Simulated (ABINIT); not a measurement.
Two runs on CdS (Hawleyite).

Symmetry: F-43m, No. 216, cubic system. The conventional cell has a = 5.833 Å, b = 5.833 Å, c = 5.833 Å, α = 90.00°, β = 90.00°, γ = 90.00°. Cd has 4 S at 2.53 Å nearest. Nearest to S lie 4 Cd at 2.53 Å. Farther neighbours and most contacts between anions are not listed.

```xyz
2
Lattice="0.0000 2.9165 2.9165 2.9165 0.0000 2.9165 2.9165 2.9165 0.0000" Properties=species:S:1:pos:R:3 pbc="T T T"
Cd    0.0000    0.0000    0.0000
S     1.4582    1.4583    1.4582
```

The cell and positions come from the Crystallography Open Database and are kept as given unless a step says otherwise.

The first (ABINIT, G0W0 on LDA, norm-conserving files, 4×4×4 mesh, 78 bands, screening to 149.7 eV, Godby-Needs plasmon pole) moved the gap on the mesh from 0.86 eV to 2.02 eV.

**Question.** What gap does the second give (ABINIT, G0W0 on LDA, norm-conserving files, 4×4×4 mesh, 374 bands, screening to 466.9 eV, Godby-Needs plasmon pole)?

2.17 eV, that is +0.15 eV from the first. More bands and a higher cutoff deepen the correlation part, unequally for the two edges.

In the G0W0 run levels were corrected at 3 k points alone, so a gap called «on the mesh» is the least over those, and an edge elsewhere would be missed.

The 4×4×4 mesh is coarse for this cell, which bears on the long-range parts of exchange and screening.

Wall times in the study that this comes from, which may hold more runs than are used here (ABINIT, LDA, CdS, 2 atoms, cutoff 47 Ha), all on 4 MPI ranks of Arm Neoverse V2, shared host:

| run | k-mesh | bands | screening cutoff | frequencies | wall time |
| --- | --- | --- | --- | --- | --- |
| SCF | 6×6×6 | – | – | – | 18 s |
| states at fixed density | 4×4×4 | 589 | – | – | 9.5 min |
| screening | 4×4×4 | 78 | 5.5 Ha | plasmon pole | 28 s |
| G0W0 self-energy | 4×4×4 | 78 | 5.5 Ha | plasmon pole | 9.1 s |
| screening | 4×4×4 | 374 | 17.2 Ha | plasmon pole | 13 min |
| G0W0 self-energy | 4×4×4 | 374 | 17.2 Ha | plasmon pole | 13 min |

Each time is that of one step. Some steps read the files of earlier runs, which need not all be listed here.

[Paths, hosts, dates, memory and timing lines, banners, echoed tables and standing remarks are left out of the program output.]

[Logs are printed without paths, hosts, clocks, repeated set-up lines and the standing remarks that a program may print on its own settings, such as how far it seeks lower states.]

[Runs of the session that timed out or met a known fault of the program may be left out.]

[Hosts, paths, dates, database ids (printed as entryN), source tags and the programs' standing remarks are cut or masked in the printed files.]

[G0W0 gaps are taken among the corrected bands and points alone; a level outside them can change the order at an edge.]

[Where the unnamed code stands beside ABINIT at settings called matched, ABINIT's density can come from a denser mesh and the files from another edition; pairs whose starting gaps differed by over 0.03 eV were left out, so agreement reads better than it is.]
